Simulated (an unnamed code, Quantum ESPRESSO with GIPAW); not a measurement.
**Shieldings and field gradients in Na3ScF6**

The task is to compute NMR shifts of Na3ScF6 site by site and to simulate its spectra.

Method: DFT, PBEsol, plane-wave PAW (pslibrary 1.0.0 recipes), scalar-relativistic, GIPAW; a patched development version of the program, in Quantum ESPRESSO with GIPAW 8.0dev (patched build).

## Step 1: Starting point

The structure is cubic, space group Fm-3m (No. 225). The conventional cell has a = 8.431 Å, b = 8.431 Å, c = 8.431 Å, α = 90.00°, β = 90.00°, γ = 90.00°. Nearest to Sc lie 6 F at 2.00 Å. Nearest to Na lie 6 F at 2.21 Å. Na has 12 F at 2.98 Å nearest. Nearest to F lie 1 Sc at 2.00 Å and 1 Na at 2.21 Å. Farther neighbours and most contacts between anions are not listed.

The cell is a computed entry of the Materials Project; it need not be the form that is stable at ambient conditions.

This structure had its atoms relaxed beforehand (DFT, PBEsol, plane-wave PAW, default files (PAW set soft_2), scalar-relativistic, the unnamed code), starting from the database entry, since shieldings follow bond lengths closely.

## Step 2: Self-consistent run

GIPAW is a response on top of the ground state, so the wavefunctions come first. Their errors pass straight into the induced current, hence the tight threshold. No empty states are asked for: the response is solved without them. The mesh has a spacing of 0.44 Å⁻¹ at most. The PAW files were made with ld1.x from the pslibrary 1.0.0 recipes, with GIPAW reconstruction switched on (the recipe of F slightly mended, as the packaged one fails to give a sound file).

The input, scf.in:

```
&control
  calculation = 'scf'
  prefix = 'x'
  outdir = './tmp/'
  pseudo_dir = './'
/
&system
  ibrav = 0
  nat = 10
  ntyp = 3
  ecutwfc = 75
  ecutrho = 450
  nbnd = 40
/
&electrons
  conv_thr = 1.0d-10
  mixing_beta = 0.7
  electron_maxstep = 100
/
ATOMIC_SPECIES
  Sc 44.956 Sc.pbesol-spn-kjpaw_psl.1.0.0-gipaw.UPF
  Na 22.990 Na.pbesol-spn-kjpaw_psl.1.0.0-gipaw.UPF
  F 18.998 F.pbesol-n-kjpaw_psl.1.0.0-gipaw.UPF
CELL_PARAMETERS angstrom
  0.00000000 4.21531500 4.21531500
  4.21531500 0.00000000 4.21531500
  4.21531500 4.21531500 0.00000000
ATOMIC_POSITIONS crystal
  Sc -0.00000000 0.00000000 -0.00000000
  Na 0.50000000 0.50000000 0.50000000
  Na 0.25000000 0.25000000 0.25000000
  Na 0.75000000 0.75000000 0.75000000
  F 0.76263335 0.76263335 0.23736665
  F 0.76263335 0.23736665 0.76263335
  F 0.23736665 0.76263335 0.23736665
  F 0.23736665 0.76263335 0.76263335
  F 0.23736665 0.23736665 0.76263335
  F 0.76263335 0.23736665 0.23736665
K_POINTS automatic
  3 3 3 0 0 0
```

Command:

```
$ mpirun -np 4 pw.x -nk 4 -in scf.in > scf.out
```

Log:

```text
using ibrav=0 with symmetry is DISCOURAGED, use correct ibrav instead

     bravais-lattice index     =            0
     lattice parameter (alat)  =      11.2653  a.u.
     unit-cell volume          =    1010.9198 (a.u.)^3
     number of atoms/cell      =           10
     number of atomic types    =            3
     number of electrons       =        80.00
     number of Kohn-Sham states=           40
     kinetic-energy cutoff     =      75.0000  Ry
     charge density cutoff     =     450.0000  Ry
     scf convergence threshold =      1.0E-10
     mixing beta               =       0.7000
     number of iterations used =            8  plain     mixing
     Exchange-correlation= SLA-PW-PSX-PSC
                           (   1   4  10   8   0   0   0)
[...]
Sc               11.00    44.95600     Sc( 1.00)
     Na                9.00    22.99000     Na( 1.00)
     F                 7.00    18.99800     F ( 1.00)

     48 Sym. Ops., with inversion, found
[...]
number of k points=     4
[...]
Dense  grid:   162921 G-vectors     FFT dimensions: (  80,  80,  80)

     Smooth grid:    88515 G-vectors     FFT dimensions: (  64,  64,  64)

     Check: negative core charge=   -0.000003

     Initial potential from superposition of free atoms

     starting charge      79.9783, renormalised to      80.0000
     Starting wfcs are   49 randomized atomic wfcs

     Self-consistent Calculation

     iteration #  1     ecut=    75.00 Ry     beta= 0.70
     Davidson diagonalization with overlap
     ethr =  1.00E-02,  avg # of iterations =  1.0

     total energy              =    -833.77480838 Ry
     estimated scf accuracy    <       1.35236501 Ry

     iteration #  2     ecut=    75.00 Ry     beta= 0.70
     Davidson diagonalization with overlap
     ethr =  1.69E-03,  avg # of iterations =  6.0

     total energy              =    -834.14805902 Ry
     estimated scf accuracy    <       1.80403820 Ry

     iteration #  3     ecut=    75.00 Ry     beta= 0.70
     Davidson diagonalization with overlap
     ethr =  1.69E-03,  avg # of iterations =  5.2

     total energy              =    -834.45448197 Ry
     estimated scf accuracy    <       0.01887227 Ry

[...]
total energy              =    -834.49033782 Ry
[...]
iteration # 17     ecut=    75.00 Ry     beta= 0.70
     Davidson diagonalization with overlap
     ethr =  1.12E-11,  avg # of iterations =  6.8

     total energy              =    -834.49033782 Ry
     estimated scf accuracy    <          1.0E-09 Ry

     iteration # 18     ecut=    75.00 Ry     beta= 0.70
     Davidson diagonalization with overlap
     ethr =  1.29E-12,  avg # of iterations =  5.0

     End of self-consistent calculation
     [one-electron energies left out]

!    total energy              =    -834.49033782 Ry
     total all-electron energy =     -3695.481065 Ry
     estimated scf accuracy    <          3.0E-11 Ry

     The total energy is the sum of the following terms:
     one-electron contribution =    -426.80366431 Ry
     hartree contribution      =     250.36846966 Ry
     xc contribution           =    -117.53792317 Ry
     ewald contribution        =    -374.87472128 Ry
     one-center paw contrib.   =    -165.64249873 Ry

     convergence has been achieved in  18 iterations
[...]
JOB DONE.
```

Run time: 44 s. Hardware: 4 MPI ranks of Intel Xeon Platinum 8488C (Sapphire Rapids), shared host; peak memory 1.2 GiB; 2.9 min of CPU time.

It converged in 18 cycles to an estimated accuracy of 3e-11 Ry, on 4 irreducible k-points.

## Step 3: Magnetic response

A uniform field breaks periodicity, so gipaw.x applies it as a wave of small q and takes the limit. It solves for the first-order states, builds the induced current and gets the field at each nucleus by Biot–Savart; the PAW spheres add what the smooth waves miss near the nuclei. pawproj makes the reconstruction use the PAW data sets' own projectors.

The input, nmr.in:

```
&inputgipaw
  job = 'nmr'
  prefix = 'x'
  tmp_dir = './tmp/'
  restart_mode = 'from_scratch'
  verbosity = 'low'
  q_gipaw = 0.01
  spline_ps = .true.
  conv_threshold = 1.0d-14
  use_nmr_macroscopic_shape = .false.
  pawproj(1) = .true.
  pawproj(2) = .true.
  pawproj(3) = .true.
/
```

Command:

```
$ mpirun -np 4 gipaw.x -in nmr.in > nmr.out
```

Log:

```text
[banner, memory and clock lines left out]
[a note of our patched build left out]

     Parallelizing q-star over 1 images

     IMPORTANT: XC functional enforced from input :
     Exchange-correlation= PBESOL
                           (   1   4  10   8   0   0   0)
     Any further DFT definition will be discarded
     Please, verify this is what you really want

     Check: negative core charge=   -0.000003
[...]
alpha_pv=     97.0802 eV

     spline_ps is .false., expect some extrapolation errors

     q-space interpolation up to    90.00 Rydberg

     GIPAW job: nmr
     NMR macroscopic correction: no
[...]
Computing the magnetic susceptibility     isolve=0    ethr=  0.1000E-13
     Starting from scratch
     k-point #    1 of     4      pool #  1    cpu time:       2.6
[...]
End of magnetic susceptibility calculation

     f-sum rule (1st term):
           -64.6033          0.0000          0.0000
             0.0000        -64.6033         -0.0000
             0.0000         -0.0000        -64.6033

     f-sum rule (2nd term):
            -3.6839         -0.0000          0.0000
            -0.0000         -3.6839          0.0000
             0.0000          0.0000         -3.6839

     f-sum rule (should be   -68.2787):
           -68.2872          0.0000          0.0000
             0.0000        -68.2872         -0.0000
             0.0000         -0.0000        -68.2872

[... susceptibilities left out ...]
     Contributions to the NMR chemical shifts: -------------------------------

     Macroscopic shape contribution in ppm:                    0.00
             0.0000          0.0000          0.0000
             0.0000          0.0000          0.0000
             0.0000          0.0000          0.0000

     Core contribution in ppm:

     Atom  1  Sc  pos: (  0.000000  0.000000  0.000000)  core sigma:        1336.06
     Atom  2  Na  pos: (  0.707107  0.707107  0.707107)  core sigma:         376.66
     Atom  3  Na  pos: (  0.353553  0.353553  0.353553)  core sigma:         376.66
     Atom  4  Na  pos: (  1.060660  1.060660  1.060660)  core sigma:         376.66
     Atom  5  F   pos: (  0.707107  0.707107  1.078526)  core sigma:         305.83
     Atom  6  F   pos: (  0.707107  1.078526  0.707107)  core sigma:         305.83
     Atom  7  F   pos: (  0.707107  0.335687  0.707107)  core sigma:         305.83
     Atom  8  F   pos: (  1.078526  0.707107  0.707107)  core sigma:         305.83
     Atom  9  F   pos: (  0.707107  0.707107  0.335687)  core sigma:         305.83
     Atom 10  F   pos: (  0.335687  0.707107  0.707107)  core sigma:         305.83

     Bare contribution in ppm:

     Atom  1  Sc  pos: (  0.000000  0.000000  0.000000)  bare sigma:           8.29
[...]
Atom  2  Na  pos: (  0.707107  0.707107  0.707107)  bare sigma:         126.94
[...]
Atom  3  Na  pos: (  0.353553  0.353553  0.353553)  bare sigma:         130.78
[...]
Atom  4  Na  pos: (  1.060660  1.060660  1.060660)  bare sigma:         130.78
[...]
Atom  5  F   pos: (  0.707107  0.707107  1.078526)  bare sigma:          75.66
[...]
Atom  6  F   pos: (  0.707107  1.078526  0.707107)  bare sigma:          75.66
[...]
Atom  7  F   pos: (  0.707107  0.335687  0.707107)  bare sigma:          75.66
[...]
Atom  8  F   pos: (  1.078526  0.707107  0.707107)  bare sigma:          75.66
[...]
Atom  9  F   pos: (  0.707107  0.707107  0.335687)  bare sigma:          75.66
[...]
Atom 10  F   pos: (  0.335687  0.707107  0.707107)  bare sigma:          75.66
[...]
Diamagnetic contribution in ppm:

     Atom  1  Sc  pos: (  0.000000  0.000000  0.000000)  dia sigma:          -9.51
[...]
Atom  2  Na  pos: (  0.707107  0.707107  0.707107)  dia sigma:         108.22
[...]
Atom  3  Na  pos: (  0.353553  0.353553  0.353553)  dia sigma:         108.28
[...]
Atom  4  Na  pos: (  1.060660  1.060660  1.060660)  dia sigma:         108.28
[...]
Atom  5  F   pos: (  0.707107  0.707107  1.078526)  dia sigma:          43.07
[...]
Atom  6  F   pos: (  0.707107  1.078526  0.707107)  dia sigma:          43.07
[...]
Atom  7  F   pos: (  0.707107  0.335687  0.707107)  dia sigma:          43.07
[...]
Atom  8  F   pos: (  1.078526  0.707107  0.707107)  dia sigma:          43.07
[...]
Atom  9  F   pos: (  0.707107  0.707107  0.335687)  dia sigma:          43.07
[...]
Atom 10  F   pos: (  0.335687  0.707107  0.707107)  dia sigma:          43.07
[...]
Paramagnetic contribution in ppm:

     Atom  1  Sc  pos: (  0.000000  0.000000  0.000000)  para sigma:        -195.80
[...]
Atom  2  Na  pos: (  0.707107  0.707107  0.707107)  para sigma:         589.03
[...]
Atom  3  Na  pos: (  0.353553  0.353553  0.353553)  para sigma:         637.27
[...]
Atom  4  Na  pos: (  1.060660  1.060660  1.060660)  para sigma:         637.27
[...]
Atom  5  F   pos: (  0.707107  0.707107  1.078526)  para sigma:         107.98
[...]
Atom  6  F   pos: (  0.707107  1.078526  0.707107)  para sigma:         107.98
[...]
Atom  7  F   pos: (  0.707107  0.335687  0.707107)  para sigma:         107.98
[...]
Atom  8  F   pos: (  1.078526  0.707107  0.707107)  para sigma:         107.98
[...]
Atom  9  F   pos: (  0.707107  0.707107  0.335687)  para sigma:         107.98
[...]
Atom 10  F   pos: (  0.335687  0.707107  0.707107)  para sigma:         107.98
[...]
Paramagnetic US occ-occ contribution in ppm:

     Atom  1  Sc  pos: (  0.000000  0.000000  0.000000)  para_oo sigma:          -7.59
[...]
Atom  2  Na  pos: (  0.707107  0.707107  0.707107)  para_oo sigma:          -2.96
[...]
Atom  3  Na  pos: (  0.353553  0.353553  0.353553)  para_oo sigma:          -1.86
[...]
Atom  4  Na  pos: (  1.060660  1.060660  1.060660)  para_oo sigma:          -1.86
[...]
Atom  5  F   pos: (  0.707107  0.707107  1.078526)  para_oo sigma:           1.97
[...]
Atom  6  F   pos: (  0.707107  1.078526  0.707107)  para_oo sigma:           1.97
[...]
Atom  7  F   pos: (  0.707107  0.335687  0.707107)  para_oo sigma:           1.97
[...]
Atom  8  F   pos: (  1.078526  0.707107  0.707107)  para_oo sigma:           1.97
[...]
Atom  9  F   pos: (  0.707107  0.707107  0.335687)  para_oo sigma:           1.97
[...]
Atom 10  F   pos: (  0.335687  0.707107  0.707107)  para_oo sigma:           1.97
[...]
Paramagnetic US L_R Q_R contribution in ppm:

     Atom  1  Sc  pos: (  0.000000  0.000000  0.000000)  para_lq sigma:        -391.55
[...]
Atom  2  Na  pos: (  0.707107  0.707107  0.707107)  para_lq sigma:        -661.99
[...]
Atom  3  Na  pos: (  0.353553  0.353553  0.353553)  para_lq sigma:        -659.01
[...]
Atom  4  Na  pos: (  1.060660  1.060660  1.060660)  para_lq sigma:        -659.01
[...]
Atom  5  F   pos: (  0.707107  0.707107  1.078526)  para_lq sigma:        -323.15
[...]
Atom  6  F   pos: (  0.707107  1.078526  0.707107)  para_lq sigma:        -323.15
[...]
Atom  7  F   pos: (  0.707107  0.335687  0.707107)  para_lq sigma:        -323.15
[...]
Atom  8  F   pos: (  1.078526  0.707107  0.707107)  para_lq sigma:        -323.15
[...]
Atom  9  F   pos: (  0.707107  0.707107  0.335687)  para_lq sigma:        -323.15
[...]
Atom 10  F   pos: (  0.335687  0.707107  0.707107)  para_lq sigma:        -323.15
[...]
Total NMR chemical shifts in ppm: ---------------------------------------
     (adopting the Simpson convention for anisotropy and asymmetry)-----------

     Atom  1  Sc  pos: (  0.000000  0.000000  0.000000)  Total sigma:         739.91
           739.9072         -0.0000         -0.0000
            -0.0000        739.9072          0.0000
            -0.0000          0.0000        739.9072

     Sc      1    anisotropy:      0.00    eta:    0.0000
[...]
Atom  2  Na  pos: (  0.707107  0.707107  0.707107)  Total sigma:         535.90
           535.8955          0.0000         -0.0000
             0.0000        535.8955          0.0000
             0.0000          0.0000        535.8955

     Na      2    anisotropy:      0.00    eta:    0.0000
[...]
Atom  3  Na  pos: (  0.353553  0.353553  0.353553)  Total sigma:         592.12
           592.1202         -0.0000         -0.0000
            -0.0000        592.1202         -0.0000
            -0.0000         -0.0000        592.1202

     Na      3    anisotropy:     -0.00    eta:    0.0000
[...]
Atom  4  Na  pos: (  1.060660  1.060660  1.060660)  Total sigma:         592.12
[... its tensor is left out ...]
     Atom  5  F   pos: (  0.707107  0.707107  1.078526)  Total sigma:         211.36
           127.9386          0.0000         -0.0000
            -0.0000        127.9386         -0.0000
            -0.0000         -0.0000        378.1952

     F       5    anisotropy:    250.26    eta:    0.0000
[...]
Atom  6  F   pos: (  0.707107  1.078526  0.707107)  Total sigma:         211.36
[... its tensor is left out ...]
     Atom  7  F   pos: (  0.707107  0.335687  0.707107)  Total sigma:         211.36
[... its tensor is left out ...]
     Atom  8  F   pos: (  1.078526  0.707107  0.707107)  Total sigma:         211.36
[... its tensor is left out ...]
     Atom  9  F   pos: (  0.707107  0.707107  0.335687)  Total sigma:         211.36
[... its tensor is left out ...]
     Atom 10  F   pos: (  0.335687  0.707107  0.707107)  Total sigma:         211.36
[... its tensor is left out ...]
```

The job ended after 5.9 min (4 MPI ranks; peak memory 0.76 GiB; 23 min of CPU time).

The f-sum rule is met to 0.0085 of 68.3 (0.01 %). Converged shieldings require that this miss be small, but a small miss does not prove them.

From the symmetric part of each tensor, with principal values σ11 ≤ σ22 ≤ σ33: σ_iso is their mean, the span is σ33 − σ11 and the skew 3(σ_iso − σ22)/span. (gipaw.x prints an anisotropy in another convention.)

```
 site  atom no.  atoms in cell  σ_iso (ppm)  span (ppm)  skew
   Sc         1              1          740           0     -
Na(1)         2              1        535.9         0.0     -
Na(2)         3              2        592.1         0.0     -
    F         5              6        211.4       250.3  1.00
```

The macroscopic shape term is switched off. For a spherical sample the valence susceptibility of this run would add about 5 ppm to every site, a rough estimate, since the susceptibility converges slowly and lacks part of the PAW terms. Differences within the crystal don't depend on it, but shieldings of different compounds can't be compared to better than a few ppm without it.

Sc, Na(1) and Na(2) sit on cubic site symmetry, where the tensor must be isotropic. An axis of order three or more runs through F, so two principal values coincide and the skew is ±1. In this run the largest span is that of F (site symmetry 4mm), with principal values 127.9, 127.9 and 378.2 ppm.

How the isotropic values are made up (ppm). The core part is that of the free atom's core; bare is the current of the smooth valence states; the last two are what the PAW spheres add to the diamagnetic and the paramagnetic current:

```
 site    core   bare  reconstruction, dia  reconstruction, para
   Sc  1336.1    8.3                 -9.5                -594.9
Na(1)   376.7  126.9                108.2                 -75.9
Na(2)   376.7  130.8                108.3                 -23.6
    F   305.8   75.7                 43.1                -213.2
```

The quadrupolar nuclei (23Na and 45Sc) sit on sites where the field gradient vanishes by symmetry, so they have no quadrupolar coupling.

## Step 4: Sites, surroundings and shifts

A shielding is counted from the bare nucleus and a shift from a reference compound, with the opposite sign. A fitted line does better than one reference, as its slope takes up part of the functional's error.

Reference lines, from the same functional and files: 19F bound to cations with low empty d or f shells (Ca, Sc, Ti, La and kin; for O also their heavier kin), which semilocal functionals deshield too much: δ = (44.2 − σ) / 1.409, zero at CFCl3, fitted to 5 measured values, from CaF2, LaF3 and ScF3, with a scatter of 5.3 ppm r.m.s., on σ without the shape term; 23Na: δ = (539.3 − σ), zero at aqueous Na+, fitted to 4 measured values, from Na2Si2O5, NaCl, NaF and NaI, with a scatter of 2.1 ppm r.m.s., on σ without the shape term. Kinds of site that fitted badly were split off after the misses were seen, so the scatter is that of the points kept. Sites of another kind, or outside the range of a line, get no shift.

Covalently bonded atoms count as neighbours within 1.18 times the sum of their radii. Otherwise a cation's neighbours lie within 1.2 times its shortest bond (1.3 for large cations, each anion's radius taken off where they differ), and an anion's are the cations that count it.

```
 site  atom no.  atoms in cell    surroundings     bonds (Å)  δ_iso (ppm)
   Sc         1              1            ScF6         2.001            -
Na(1)         2              1            NaF6         2.214          3.4
Na(2)         3              2           NaF12         2.983            -
    F         5              6  bound to ScNa5  2.00 to 2.98       -118.6
```

By surroundings the Na shieldings are 6-coordinate: 535.9; 12-coordinate: 592.1 ppm.

Simulated spectrum: 19F MAS at 62.5 kHz, 11.7 T (468.9 MHz), lines broadened by 2 ppm; rigid lattice, with dipolar and J couplings left out. Its lines over 1.5 % of the strongest:

```
δ (ppm)  area
   14.7  0.06
 -118.6  1.00
 -251.9  0.05
```

Spinning sidebands lie 133.3 ppm apart.

Simulated spectrum: 23Na fast MAS, 23.5 T (264.8 MHz), lines broadened by 0.80 ppm; the axis counts ppm from the isotropic position of Na(2), as −Δσ; rigid lattice, with dipolar and J couplings and satellite transitions left out.

offset (ppm), intensity and a bar:
```
     61.7       0.00 
     59.6       0.00 
     57.5       0.01 
     56.2       0.50 ###############
     55.4       0.05 ##
     53.5       0.00 
     51.4       0.00 
     49.3       0.00 
     47.4       0.00 
     45.3       0.00 
     43.3       0.00 
     41.3       0.00 
     39.3       0.00 
     37.2       0.00 
     35.1       0.00 
     33.2       0.00 
     31.1       0.00 
     29.0       0.00 
     27.1       0.00 
     25.0       0.00 
     22.9       0.00 
     21.0       0.00 
     18.9       0.00 
     16.8       0.00 
     14.7       0.00 
     12.8       0.00 
     10.7       0.00 
      8.6       0.00 
      6.7       0.00 
      4.6       0.00 
      2.6       0.01 
      0.6       0.21 ######
      0.0       1.00 ##############################
     -1.5       0.02 
     -3.5       0.00 
     -5.5       0.00
```

Most prominent maxima (ppm: height): 56.2: 0.50, 0.0: 1.00.

## Step 5: Results

* 19F shift: -118.6 ppm
* 23Na shielding without shape term: 535.9, 592.1 ppm
* 45Sc shielding without shape term: 740 ppm

What this shows: 19F has one site (bound to ScNa5), with isotropic shift -118.6 ppm. 23Na has 2 sites, in the ratio 1:2: Na(1) (NaF6) at a shielding of 535.9 and Na(2) (NaF12) at a shielding of 592.1 ppm, shape term left out. A shift needs a reference, δ = σ_ref − σ, fixed on measured compounds; these shieldings lie outside the range that the measured compounds cover for Na(2), so shieldings are compared here. No sound run at another cutoff or mesh is at hand, so convergence rests on the f-sum rule and on experience with these files. Semilocal functionals place the empty 3d states of Sc too low, which is known to deshield neighbouring F too much. This build of gipaw.x prints that it is not audited and that its numbers are no references by themselves. It also reports spline_ps as false although the input sets it; why was not traced.

[Banner, clock, file and message-heading lines were taken out of the pw.x and gipaw.x logs.]

[Logs are printed without paths, hosts, clocks, repeated set-up lines and the standing remarks that a program may print on its own settings, such as how far it seeks lower states.]

[Hosts, paths, dates, database ids (printed as entryN), source tags and the programs' standing remarks are cut or masked in the printed files.]

[Where no reference line passes its bar on scatter, no shift is given, so a measured shift of this compound may stand uncompared.]
